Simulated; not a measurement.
# GdSi2Pt2: parallel and opposed starts, part 2 of 2

A self-consistent run ends on one state, which hangs on the start. Several orders of GdSi2Pt2 are therefore started and their energies compared.

Plane-wave spin-polarised DFT; first run at LDA with U = 6 eV on Gd f; each input names its own settings.

So far, largest site moment (μB): step 2 (order 1, typed as ferro +) 7.09; step 3 (order 2, typed as antiferro q=(0,0,1/2) +−) 7.10.

### Step 4. Start 3: antiferro q=(0,1/2,0) +−

Level of this step: LDA with U = 6 eV on Gd f; plane-wave spin-polarised DFT, collinear, default PAW files, self-consistent single point.

The density is converged from the given moments; the state reached depends on that start.

This order needs a doubled cell of 10 atoms.

This run holds the same structure in another cell (b 5.860 → 11.720 Å, c 11.720 → 5.860 Å).

Contents of input.yaml:

```yaml
crystal:
  lattice:
    - [-2.125877, 2.125877, 5.030157]
    - [4.251754, -4.251754, 10.060314]
    - [2.125877, 2.125877, -5.030157]
  atoms:
    - { symbol: Gd, position: [0.0, 0.0, 0.0], spin: 7.0 }
    - { symbol: Gd, position: [0.0, 0.5, 0.0], spin: -7.0 }
    - { symbol: Si, position: [0.25, 0.375, 0.5] }
    - { symbol: Si, position: [0.25, 0.875, 0.5] }
    - { symbol: Si, position: [0.75, 0.125, 0.5] }
    - { symbol: Si, position: [0.75, 0.625, 0.5] }
    - { symbol: Pt, position: [0.634044, 0.317022, 0.0] }
    - { symbol: Pt, position: [0.634044, 0.817022, 0.0] }
    - { symbol: Pt, position: [0.365956, 0.182978, 0.0] }
    - { symbol: Pt, position: [0.365956, 0.682978, 0.0] }
magnetization:
  spin_polarized: true
kpoints:
  mp_grid: { grid: [12, 6, 12] }
hamiltonian:
  xc: lda
  hubbard:
    sites: [{ species: Gd, l: f, u_eff: 6.0 }]
    projectors: ortho-atomic
scf:
  occupations: { method: fermi_dirac, width: 0.15 }
  lower_state_search: "off"
checkpoint:
  write: ground.run
  compress: false
  write_wavefunctions: false
  write_every: 100000
```

Run with:

```console
dft run input.yaml --threads 4 --pin off --max-ram 8192MiB --backend cpu --events-out ev --progress --plain --runs-dir out
```

Numbers of over 12 decimals in the logs are rounded to 6 here.

The log of the run:

```text
[...]
Crystal: 10 atoms, lattice volume = 181.864 Å³
Basis set: ecut = 420 eV, 3523 PW (Γ)
Bands: 83, of which v1, the nominal top of the filled ones, is band 62 counted from 1 (61 counted from 0)
Symmetry: 4 space group operations
[...]
k-points: 242 of 864
[...]
Starting moments: Σ|m| = 14 μB on 2 of 10 sites
[...]
k-point 1 ↑: bands = [... 58 lower, 14.7847, 14.8229, 15.4346, 16.1987, 16.2433, 16.3853, 16.5891, 17.1579, ... 19 higher]
  k-point 2 ↑: bands = [... 58 lower, 14.3147, 14.4818, 15.4859, 15.5200, 15.6147, 15.9421, 16.2018, 17.0361, ... 19 higher]
  k-point 241 ↓: bands = [... 58 lower, 14.4457, 15.3955, 15.5944, 16.1505, 16.3322, 16.9192, 16.9459, 17.1536, ... 19 higher]
Occupation matrices written to <dir>
[key lines of the parts left out:]
SCF converged after 17 iterations (14 of them on 83 bands)
Magnetization: 0.0000 μB (62.0000 up, 62.0000 down)
Free energy (F): -69678.274804 eV
Fermi energy:    15.426498 eV
```

It took 3.1 min on 4 threads of Arm Neoverse V1, shared host; peak memory 5 GiB; 12 min of CPU time.

Site moment by atom:

```
atom  site moment (μB)
 Gd1              7.10
 Gd2             -7.10
 Si3              0.01
 Si4             -0.01
 Si5             -0.01
 Si6              0.01
 Pt7              0.00
 Pt8              0.00
 Pt9              0.00
Pt10              0.00
```

The run ends antiferromagnetic, with moments up to 7.10 μB, 0.645 meV an atom below the first run in free energy.

### Step 5. Run 4 (antiferro q=(1/2,1/2,1/2) +−)

A self-consistent run from these starting moments shows which magnetic state they lead to.

This order needs a doubled cell of 10 atoms.

This run holds the same structure in another cell (a 5.860 → 11.720 Å, b 11.720 → 10.060 Å, c 5.860 → 4.252 Å, α 137.5 → 90.0°, β 137.5 → 68.7°, γ 61.7 → 30.9°).

input.yaml, the sections that differ from step 4:

```yaml
crystal:
  lattice:
    - [-4.251754, 4.251754, 10.060314]
    - [0.0, 0.0, 10.060314]
    - [0.0, 4.251754, 0.0]
  atoms:
    - { symbol: Gd, position: [0.0, 0.0, 0.0], spin: 7.0 }
    - { symbol: Gd, position: [0.5, 0.0, 0.0], spin: -7.0 }
    - { symbol: Si, position: [0.5, 0.75, 0.5] }
    - { symbol: Si, position: [0.0, 0.75, 0.5] }
    - { symbol: Si, position: [0.0, 0.25, 0.5] }
    - { symbol: Si, position: [0.5, 0.25, 0.5] }
    - { symbol: Pt, position: [0.0, 0.634044, 0.0] }
    - { symbol: Pt, position: [0.5, 0.634044, 0.0] }
    - { symbol: Pt, position: [0.0, 0.365956, 0.0] }
    - { symbol: Pt, position: [0.5, 0.365956, 0.0] }
kpoints:
  mp_grid: { grid: [6, 12, 12] }
# magnetization, hamiltonian, scf, checkpoint: as in step 4
```

The log of the run:

```text
[...]
k-point 1 ↑: bands = [... 58 lower, 14.8144, 15.4299, 16.1572, 16.2487, 16.4753, 16.5707, 16.6095, 16.7065, ... 19 higher]
  k-point 2 ↑: bands = [... 58 lower, 14.4757, 15.4825, 15.5311, 15.6373, 15.9371, 16.8468, 17.0547, 17.2378, ... 19 higher]
  k-point 99 ↓: bands = [... 58 lower, 12.8424, 13.1789, 13.1789, 13.2627, 13.2627, 14.5401, 14.6853, 17.7053, ... 19 higher]
Occupation matrices written to <dir>
[key lines of the parts left out:]
SCF converged after 17 iterations (14 of them on 83 bands)
Magnetization: 0.0000 μB (62.0000 up, 62.0000 down)
Free energy (F): -69678.272821 eV
Fermi energy:    15.426221 eV
```

It took 87 s on 4 threads; peak memory 2.4 GiB.

The run ends antiferromagnetic, with moments up to 7.10 μB, 0.447 meV an atom below the first run in free energy.

### Step 6. The states side by side

Lowest of the starts tried; no proof of the ground state. Ranking, by row:

```
                 typed order        final state  order kept  energy over the lowest (meV an atom)  energy (meV a magnetic atom)  largest moment (μB)  net moment (μB a cell)  atoms
    antiferro q=(0,1/2,0) +-  antiferromagnetic         yes                                     0                             0                7.104                       0     10
antiferro q=(1/2,1/2,1/2) +-  antiferromagnetic         yes                                 0.198                         0.992                7.102                       0     10
    antiferro q=(0,0,1/2) +-  antiferromagnetic         yes                                 0.224                          1.12                7.102                       0     10
                     ferro +      ferromagnetic         yes                                 0.645                         3.226                7.094                   7.135      5
```

### Step 7. Outcome

```yaml
lowest_state_found: antiferromagnetic (typed antiferro q=(0,1/2,0) +−)
largest_site_moment_in_that_state: 7.10 μB
net_moment_a_cell_in_that_state: 0 μB
next_state: antiferromagnetic, 0.992 meV a magnetic atom higher
```

Of the runs that finished, the antiferromagnetic state from the start «antiferro q=(0,1/2,0) +−» lies lowest, with moments up to 7.10 μB, 0.99 meV a magnetic atom below the next, another antiferromagnetic state. The two lowest states lie so close that the mesh, the functional or spin–orbit coupling could swap them. The moments on Gd change by no more than 1 % between the orders, so they keep their size. These are free energies at a smearing of 0.15 eV; extrapolated to zero width the step to the next state is 1.37 meV a magnetic atom.

What this leaves open: Only free energies at a smearing of 0.15 eV are compared; with states at the Fermi level the differences shift at zero width. Only 4 distinct end states were reached, which is no proof of the ground state: further patterns and wavevectors are not in the ranking. The cell is a computed entry of a database, at its computed volume; whether it is the phase that this substance takes at low temperature was not checked, so the results belong to this structure alone. The program's own search for lower states was off in the run that this rests on. The 4f shell is half filled, so it carries no orbital moment to first order.

[Logs and program files are shortened in this print: banners, set-up blocks, solver, clock and traceback lines can be left out without a mark of their own.]

[Logs are printed without paths, hosts, clocks, repeated set-up lines and the standing remarks that a program may print on its own settings, such as how far it seeks lower states.]

[Hosts, paths, dates, database ids (printed as entryN), source tags and the programs' standing remarks are cut or masked in the printed files.]

[Where a cell is said to come from a database of computed structures, the database is the Materials Project.]
